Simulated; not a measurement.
# NbPO5 (P4/nmm): the host for defect calculations, part 2 of 3

Aim: the runs on the perfect crystal NbPO5 (P4/nmm) that a defect calculation needs first.

Plane-wave PAW DFT, LDA; relaxation of the host's cell and atoms (the session's first sound run).

So far: Starting point; Host cell relaxation; Primitive cell on a dense mesh.

## Step 4: Self-consistent run

This step: plane-wave PAW DFT, LDA; single point of the defect-free supercell, a test of its k-points.

System of this step: NbPO5 (P4/nmm). The cell holds 56 atoms: 8 Nb, 8 P and 40 O. Cell: a = 9.057 Å, b = 9.057 Å, c = 7.972 Å, α = 90.0°, β = 90.0°, γ = 90.0°.

Contents of pristine.sampling/input.yaml:

```yaml
crystal:
  lattice:
    - [6.4042496388, 6.4042496388, 0.0]
    - [-6.4042496388, 6.4042496388, 0.0]
    - [0.0, 0.0, 7.9715277539]
  atoms:
    - { symbol: Nb, position: [0.25, 0.75, 0.1102975562] }
    - { symbol: Nb, position: [0.75, 0.25, 0.1102975562] }
    - { symbol: Nb, position: [0.25, 0.25, 0.3897024438] }
    - { symbol: Nb, position: [0.75, 0.75, 0.3897024438] }
    - { symbol: P, position: [0.0, 0.0, 0.25] }
    - { symbol: P, position: [0.5, 0.5, 0.25] }
    - { symbol: P, position: [0.0, 0.5, 0.25] }
    - { symbol: P, position: [0.5, 0.0, 0.25] }
    - { symbol: O, position: [0.4025407469, 0.4025407469, 0.360014682] }
    - { symbol: O, position: [0.9025407469, 0.9025407469, 0.360014682] }
    - { symbol: O, position: [0.0974592531, 0.0974592531, 0.360014682] }
    - { symbol: O, position: [0.5974592531, 0.5974592531, 0.360014682] }
    - { symbol: O, position: [0.25, 0.25, 0.1127352749] }
    - { symbol: O, position: [0.75, 0.75, 0.1127352749] }
    - { symbol: O, position: [0.25, 0.75, 0.3872647251] }
    - { symbol: O, position: [0.75, 0.25, 0.3872647251] }
    - { symbol: O, position: [0.0974592531, 0.4025407469, 0.360014682] }
    - { symbol: O, position: [0.5974592531, 0.9025407469, 0.360014682] }
    - { symbol: O, position: [0.4025407469, 0.0974592531, 0.360014682] }
    - { symbol: O, position: [0.9025407469, 0.5974592531, 0.360014682] }
    - { symbol: O, position: [0.0974592531, 0.9025407469, 0.139985318] }
    - { symbol: O, position: [0.5974592531, 0.4025407469, 0.139985318] }
    - { symbol: O, position: [0.4025407469, 0.9025407469, 0.139985318] }
    - { symbol: O, position: [0.9025407469, 0.4025407469, 0.139985318] }
    - { symbol: O, position: [0.0974592531, 0.5974592531, 0.139985318] }
    - { symbol: O, position: [0.5974592531, 0.0974592531, 0.139985318] }
    - { symbol: O, position: [0.4025407469, 0.5974592531, 0.139985318] }
    - { symbol: O, position: [0.9025407469, 0.0974592531, 0.139985318] }
    - { symbol: Nb, position: [0.25, 0.75, 0.6102975562] }
    - { symbol: Nb, position: [0.75, 0.25, 0.6102975562] }
    - { symbol: Nb, position: [0.25, 0.25, 0.8897024438] }
    - { symbol: Nb, position: [0.75, 0.75, 0.8897024438] }
    - { symbol: P, position: [0.0, 0.0, 0.75] }
    - { symbol: P, position: [0.5, 0.5, 0.75] }
    - { symbol: P, position: [0.0, 0.5, 0.75] }
    - { symbol: P, position: [0.5, 0.0, 0.75] }
    - { symbol: O, position: [0.4025407469, 0.4025407469, 0.860014682] }
    - { symbol: O, position: [0.9025407469, 0.9025407469, 0.860014682] }
    - { symbol: O, position: [0.0974592531, 0.0974592531, 0.860014682] }
    - { symbol: O, position: [0.5974592531, 0.5974592531, 0.860014682] }
    - { symbol: O, position: [0.25, 0.25, 0.6127352749] }
    - { symbol: O, position: [0.75, 0.75, 0.6127352749] }
    - { symbol: O, position: [0.25, 0.75, 0.8872647251] }
    - { symbol: O, position: [0.75, 0.25, 0.8872647251] }
    - { symbol: O, position: [0.0974592531, 0.4025407469, 0.860014682] }
    - { symbol: O, position: [0.5974592531, 0.9025407469, 0.860014682] }
    - { symbol: O, position: [0.4025407469, 0.0974592531, 0.860014682] }
    - { symbol: O, position: [0.9025407469, 0.5974592531, 0.860014682] }
    - { symbol: O, position: [0.0974592531, 0.9025407469, 0.639985318] }
    - { symbol: O, position: [0.5974592531, 0.4025407469, 0.639985318] }
    - { symbol: O, position: [0.4025407469, 0.9025407469, 0.639985318] }
    - { symbol: O, position: [0.9025407469, 0.4025407469, 0.639985318] }
    - { symbol: O, position: [0.0974592531, 0.5974592531, 0.639985318] }
    - { symbol: O, position: [0.5974592531, 0.0974592531, 0.639985318] }
    - { symbol: O, position: [0.4025407469, 0.5974592531, 0.639985318] }
    - { symbol: O, position: [0.9025407469, 0.0974592531, 0.639985318] }
basis:
  ecutwfc: 420
  xc_grid: 2
hamiltonian:
  xc: lda
kpoints:
  mp_grid: { grid: [1, 1, 1] }
scf:
  occupations: { method: fermi_dirac, width: 0.01 }
  max_iter: 80
```

Run with:

```sh
$ dft run input.yaml --threads 4 --pin off --max-ram 7536MiB --backend cpu --events-out ev --progress --plain --runs-dir out
```

Numbers of over 12 decimals in the logs are rounded to 6 here.

Output:

```text
[...]
Crystal: 56 atoms, lattice volume = 653.895 Å³
Basis set: ecut = 420 eV, 12751 PW (Γ), exchange–correlation on 128×128×108 points (8 copies of the dense FFT grid, shifted against one another)
Bands: 248, of which v1, the nominal top of the filled ones, is band 192 counted from 1 (191 counted from 0)
Symmetry: 64 space group operations
[...]
k-points: 1
[...]
SCF iter   1: F=—  HF=-63598.088144 eV  |F-HF|=—  |Δ(HF+E_count)|=         —  Δρ=1.55e-2  dr2=1.30e0  ethr=1.77e-3  ⟨swp⟩=6.0  Hψ=1148  notcnv=0  defer=19
[...]
SCF iter   8: F=-63597.744271 eV  HF=-63597.744271 eV  |F-HF|=1.52e-8  |Δ(HF+E_count)|=   2.00e-7  Δρ=2.45e-6  dr2=3.81e-8  ethr=1.70e-10  ⟨swp⟩=3.0  Hψ=505  notcnv=0
SCF 1 converged in 8 iterations: F = -63597.744271 eV  dr2 = 3.81e-8
[...]
SCF converged after 8 iterations
Free energy (F): -63597.744271 eV
[...]
Internal energy: -63597.744271 eV  (E = F + TS)
E sigma→0 (E₀):  -63597.744271 eV
Fermi energy:    7.451303 eV
[...]
```

It took 3.3 s on 4 threads of Intel Xeon Platinum 8259CL at 2.50GHz (Skylake/Cascade Lake), shared host; peak memory 0.8 GiB; 11 s of CPU time.

This step gave:

```yaml
energy_over_dense_mesh: 0.04223 eV/atom
```

## Step 5: Defect free supercell relaxed from its symmetric sites

This cell, the one that will hold the defects, is built from the relaxed host. Its coarser k-points can move the atoms a little, so it is relaxed from the symmetric sites, as the reference for the test of stability.

This step: plane-wave PAW DFT, LDA; relaxation of the defect-free supercell from its symmetric sites.

pristine.symmetric/input.yaml, as its differences from pristine.sampling/input.yaml of step 4:

```diff
@@ -72 +72,12 @@
   max_iter: 80
+output:
+  forces: true
+relax:
+  f_tol: 0.01
+  max_steps: 60
+  escape_saddle: false
+checkpoint:
+  write: "../pristine.symmetric.run"
+  compress: false
+  write_wavefunctions: false
+  write_every: 100000
```

Output:

```text
[...]
Crystal: 56 atoms, lattice volume = 653.895 Å³
Basis set: ecut = 420 eV, 12751 PW (Γ), exchange–correlation on 128×128×108 points (8 copies of the dense FFT grid, shifted against one another)
Bands: 248, of which v1, the nominal top of the filled ones, is band 192 counted from 1 (191 counted from 0)
Symmetry: 64 space group operations
[...]
k-points: 1
[...]
SCF iter   1: F=—  HF=-63598.088151 eV  |F-HF|=—  |Δ(HF+E_count)|=         —  Δρ=1.55e-2  dr2=1.30e0  ethr=1.77e-3  ⟨swp⟩=6.0  Hψ=1148  notcnv=0  defer=19
[...]
SCF iter   7: F=-63597.744270 eV  HF=-63597.744270 eV  |F-HF|=2.61e-7  |Δ(HF+E_count)|=   2.76e-6  Δρ=1.36e-5  dr2=1.30e-6  ethr=6.51e-10  ⟨swp⟩=3.0  Hψ=952  notcnv=0
SCF 1 converged in 7 iterations: F = -63597.744270 eV  dr2 = 1.30e-6
[...]
relax step   1: F+E_penalty+E_count = -63597.74427006 eV  Δ(F+E_penalty+E_count) = +0.000e0 eV  max|allowed force component| = 5.524e-1 eV/Å  Δτ_max = 0.0000 Å  (7 SCF iters, dr2 threshold 2.50e-6 eV, accepted)
[...]
relax step   2: F+E_penalty+E_count = -63597.77190743 eV  Δ(F+E_penalty+E_count) = -2.764e-2 eV  max|allowed force component| = 3.356e-1 eV/Å  Δτ_max = 0.0074 Å  (4 SCF iters, dr2 threshold 1.91e-5 eV, accepted)
relax step   3: F+E_penalty+E_count = -63597.78780079 eV  Δ(F+E_penalty+E_count) = -1.589e-2 eV  max|allowed force component| = 3.360e-2 eV/Å  Δτ_max = 0.0098 Å  (5 SCF iters, dr2 threshold 7.04e-6 eV, accepted)
relax step   4: F+E_penalty+E_count = -63597.78788770 eV  Δ(F+E_penalty+E_count) = -8.691e-5 eV  max|allowed force component| = 3.325e-2 eV/Å  Δτ_max = 0.0007 Å  (6 SCF iters, accepted)
SCF iter   1: F=—  HF=-63597.786459 eV  |F-HF|=—  |Δ(HF+E_count)|=         —  Δρ=1.31e-4  dr2=1.41e-4  ethr=6.43e-7  ⟨swp⟩=2.0  Hψ=426  notcnv=0  defer=46
[...]
SCF iter   6: F=-63597.788294 eV  HF=-63597.788294 eV  |F-HF|=1.19e-9  |Δ(HF+E_count)|=   2.79e-8  Δρ=1.13e-6  dr2=7.91e-9  ethr=2.60e-11  ⟨swp⟩=4.0  Hψ=701  notcnv=0
SCF 5 converged in 6 iterations: F = -63597.788294 eV  dr2 = 7.91e-9
relax step   5: F+E_penalty+E_count = -63597.78829397 eV  Δ(F+E_penalty+E_count) = -4.063e-4 eV  max|allowed force component| = 9.481e-3 eV/Å  Δτ_max = 0.0007 Å  (6 SCF iters, accepted)
SCF converged after 6 iterations
Free energy (F): -63597.788294 eV
[...]
Internal energy: -63597.788294 eV  (E = F + TS)
E sigma→0 (E₀):  -63597.788294 eV
Fermi energy:    7.468338 eV
[...]
--- Forces (eV/Å), atoms counted from 1 ---
  atom   1  Nb    -0.00000000    -0.00000000     0.00288878
  atom   2  Nb    -0.00000000     0.00000000     0.00288878
  atom   3  Nb    -0.00000000     0.00000000    -0.00288878
  atom   4  Nb    -0.00000000     0.00000000    -0.00288878
  atom   5  P     -0.00000000     0.00000000     0.00000000
  atom   6  P     -0.00000000     0.00000000     0.00000000
  atom   7  P     -0.00000000    -0.00000000    -0.00000000
  atom   8  P     -0.00000000     0.00000000     0.00000000
  atom   9  O     -0.00000000    -0.00948112    -0.00409698
  atom  10  O     -0.00000000    -0.00948112    -0.00409698
  atom  11  O      0.00000000     0.00948112    -0.00409698
  atom  12  O      0.00000000     0.00948112    -0.00409698
  atom  13  O     -0.00000000    -0.00000000     0.00271276
  atom  14  O     -0.00000000     0.00000000     0.00271276
  atom  15  O     -0.00000000    -0.00000000    -0.00271276
  atom  16  O     -0.00000000     0.00000000    -0.00271276
  atom  17  O      0.00948112    -0.00000000    -0.00409698
  atom  18  O      0.00948112    -0.00000000    -0.00409698
  atom  19  O     -0.00948112     0.00000000    -0.00409698
  atom  20  O     -0.00948112    -0.00000000    -0.00409698
  atom  21  O      0.00948112    -0.00000000     0.00409698
  atom  22  O      0.00948112     0.00000000     0.00409698
  atom  23  O     -0.00000000    -0.00948112     0.00409698
  atom  24  O      0.00000000    -0.00948112     0.00409698
  atom  25  O      0.00000000     0.00948112     0.00409698
  atom  26  O      0.00000000     0.00948112     0.00409698
  atom  27  O     -0.00948112     0.00000000     0.00409698
  atom  28  O     -0.00948112    -0.00000000     0.00409698
  atom  29  Nb    -0.00000000     0.00000000     0.00288878
  atom  30  Nb    -0.00000000     0.00000000     0.00288878
  atom  31  Nb    -0.00000000     0.00000000    -0.00288878
  atom  32  Nb    -0.00000000     0.00000000    -0.00288878
  atom  33  P     -0.00000000    -0.00000000     0.00000000
  atom  34  P     -0.00000000     0.00000000    -0.00000000
  atom  35  P     -0.00000000    -0.00000000     0.00000000
  atom  36  P     -0.00000000     0.00000000    -0.00000000
  atom  37  O     -0.00000000    -0.00948112    -0.00409698
  atom  38  O     -0.00000000    -0.00948112    -0.00409698
  atom  39  O      0.00000000     0.00948112    -0.00409698
  atom  40  O     -0.00000000     0.00948112    -0.00409698
[...]
atom  45  O      0.00948112     0.00000000    -0.00409698
  atom  46  O      0.00948112    -0.00000000    -0.00409698
  atom  47  O     -0.00948112    -0.00000000    -0.00409698
  atom  48  O     -0.00948112    -0.00000000    -0.00409698
  atom  49  O      0.00948112    -0.00000000     0.00409698
  atom  50  O      0.00948112    -0.00000000     0.00409698
  atom  51  O     -0.00000000    -0.00948112     0.00409698
  atom  52  O     -0.00000000    -0.00948112     0.00409698
  atom  53  O      0.00000000     0.00948112     0.00409698
  atom  54  O      0.00000000     0.00948112     0.00409698
  atom  55  O     -0.00948112    -0.00000000     0.00409698
  atom  56  O     -0.00948112    -0.00000000     0.00409698
  max |Σ_I F_I| component: 6.94e-18 eV/Å
--- Relaxed structure (5 steps of the walk, 5 accepted, 0 SCFs on fresh bases) ---
  F+E_penalty+E_count = -63597.78829397 eV   max|allowed force component| = 9.481e-3 eV/Å
  atoms:
    - { symbol: Nb, position: [0.250000, 0.750000, 0.108186] }
    - { symbol: Nb, position: [0.750000, 0.250000, 0.108186] }
    - { symbol: Nb, position: [0.250000, 0.250000, 0.391814] }
    - { symbol: Nb, position: [0.750000, 0.750000, 0.391814] }
    - { symbol: P, position: [0, 0, 0.250000] }
    - { symbol: P, position: [0.500000, 0.500000, 0.250000] }
    - { symbol: P, position: [0.0, 0.500000, 0.250000] }
    - { symbol: P, position: [0.500000, 0.0, 0.250000] }
    - { symbol: O, position: [0.402419, 0.402419, 0.359760] }
    - { symbol: O, position: [0.902419, 0.902419, 0.359760] }
    - { symbol: O, position: [0.097581, 0.097581, 0.359760] }
    - { symbol: O, position: [0.597581, 0.597581, 0.359760] }
    - { symbol: O, position: [0.250000, 0.250000, 0.112465] }
    - { symbol: O, position: [0.750000, 0.750000, 0.112465] }
    - { symbol: O, position: [0.250000, 0.750000, 0.387535] }
    - { symbol: O, position: [0.750000, 0.250000, 0.387535] }
    - { symbol: O, position: [0.097581, 0.402419, 0.359760] }
    - { symbol: O, position: [0.597581, 0.902419, 0.359760] }
    - { symbol: O, position: [0.402419, 0.097581, 0.359760] }
    - { symbol: O, position: [0.902419, 0.597581, 0.359760] }
    - { symbol: O, position: [0.097581, 0.902419, 0.140240] }
    - { symbol: O, position: [0.597581, 0.402419, 0.140240] }
    - { symbol: O, position: [0.402419, 0.902419, 0.140240] }
    - { symbol: O, position: [0.902419, 0.402419, 0.140240] }
    - { symbol: O, position: [0.097581, 0.597581, 0.140240] }
    - { symbol: O, position: [0.597581, 0.097581, 0.140240] }
    - { symbol: O, position: [0.402419, 0.597581, 0.140240] }
    - { symbol: O, position: [0.902419, 0.097581, 0.140240] }
    - { symbol: Nb, position: [0.250000, 0.750000, 0.608186] }
    - { symbol: Nb, position: [0.750000, 0.250000, 0.608186] }
    - { symbol: Nb, position: [0.250000, 0.250000, 0.891814] }
    - { symbol: Nb, position: [0.750000, 0.750000, 0.891814] }
    - { symbol: P, position: [0, 0, 0.75] }
    - { symbol: P, position: [0.500000, 0.500000, 0.75] }
    - { symbol: P, position: [0.0, 0.500000, 0.75] }
    - { symbol: P, position: [0.500000, 0.0, 0.75] }
    - { symbol: O, position: [0.402419, 0.402419, 0.859760] }
    - { symbol: O, position: [0.902419, 0.902419, 0.859760] }
    - { symbol: O, position: [0.097581, 0.097581, 0.859760] }
    - { symbol: O, position: [0.597581, 0.597581, 0.859760] }
    - { symbol: O, position: [0.250000, 0.250000, 0.612465] }
    - { symbol: O, position: [0.750000, 0.750000, 0.612465] }
    - { symbol: O, position: [0.250000, 0.750000, 0.887535] }
    - { symbol: O, position: [0.750000, 0.250000, 0.887535] }
    - { symbol: O, position: [0.097581, 0.402419, 0.859760] }
    - { symbol: O, position: [0.597581, 0.902419, 0.859760] }
    - { symbol: O, position: [0.402419, 0.097581, 0.859760] }
    - { symbol: O, position: [0.902419, 0.597581, 0.859760] }
    - { symbol: O, position: [0.097581, 0.902419, 0.640240] }
    - { symbol: O, position: [0.597581, 0.402419, 0.640240] }
    - { symbol: O, position: [0.402419, 0.902419, 0.640240] }
    - { symbol: O, position: [0.902419, 0.402419, 0.640240] }
    - { symbol: O, position: [0.097581, 0.597581, 0.640240] }
    - { symbol: O, position: [0.597581, 0.097581, 0.640240] }
    - { symbol: O, position: [0.402419, 0.597581, 0.640240] }
    - { symbol: O, position: [0.902419, 0.097581, 0.640240] }
```

The job ended after 12 s (4 threads; peak memory 0.82 GiB; 40 s of CPU time).

Relaxation path:

| step | energy less that of the first step (eV) | largest force component (eV/Å) |
| --- | --- | --- |
| 1 | 0.0000 | 0.5524 |
| 2 | -0.0276 | 0.3356 |
| 3 | -0.0435 | 0.0336 |
| 4 | -0.0436 | 0.0332 |
| 5 | -0.0440 | 0.0095 |

Forces are held to the 64 operations that the run works with; a distortion that breaks them can't arise in this run.

The atoms that moved most (Å):

| atom | dx | dy | dz | length |
| --- | --- | --- | --- | --- |
| Nb30 | 0.000 | 0.000 | -0.017 | 0.017 |
| Nb29 | 0.000 | 0.000 | -0.017 | 0.017 |
| Nb1 | 0.000 | 0.000 | -0.017 | 0.017 |
| Nb2 | 0.000 | 0.000 | -0.017 | 0.017 |
| Nb3 | 0.000 | 0.000 | 0.017 | 0.017 |
| Nb4 | 0.000 | 0.000 | 0.017 | 0.017 |
| Nb32 | 0.000 | 0.000 | 0.017 | 0.017 |
| Nb31 | 0.000 | 0.000 | 0.017 | 0.017 |

The relaxation ends 0.8 meV an atom lower, with a largest force component of 0.0095 eV/Å.

(Continued in part 3 of 3.)

[Logs are printed without paths, hosts, clocks, repeated set-up lines and the standing remarks that a program may print on its own settings, such as how far it seeks lower states.]

[Hosts, paths, dates, database ids (printed as entryN), source tags and the programs' standing remarks are cut or masked in the printed files.]

[Runs of the host that timed out are not shown.]

[For some hosts the program warned that the k-mesh of the response run may be too coarse for force constants and the static dielectric constant; such warnings are not always shown.]
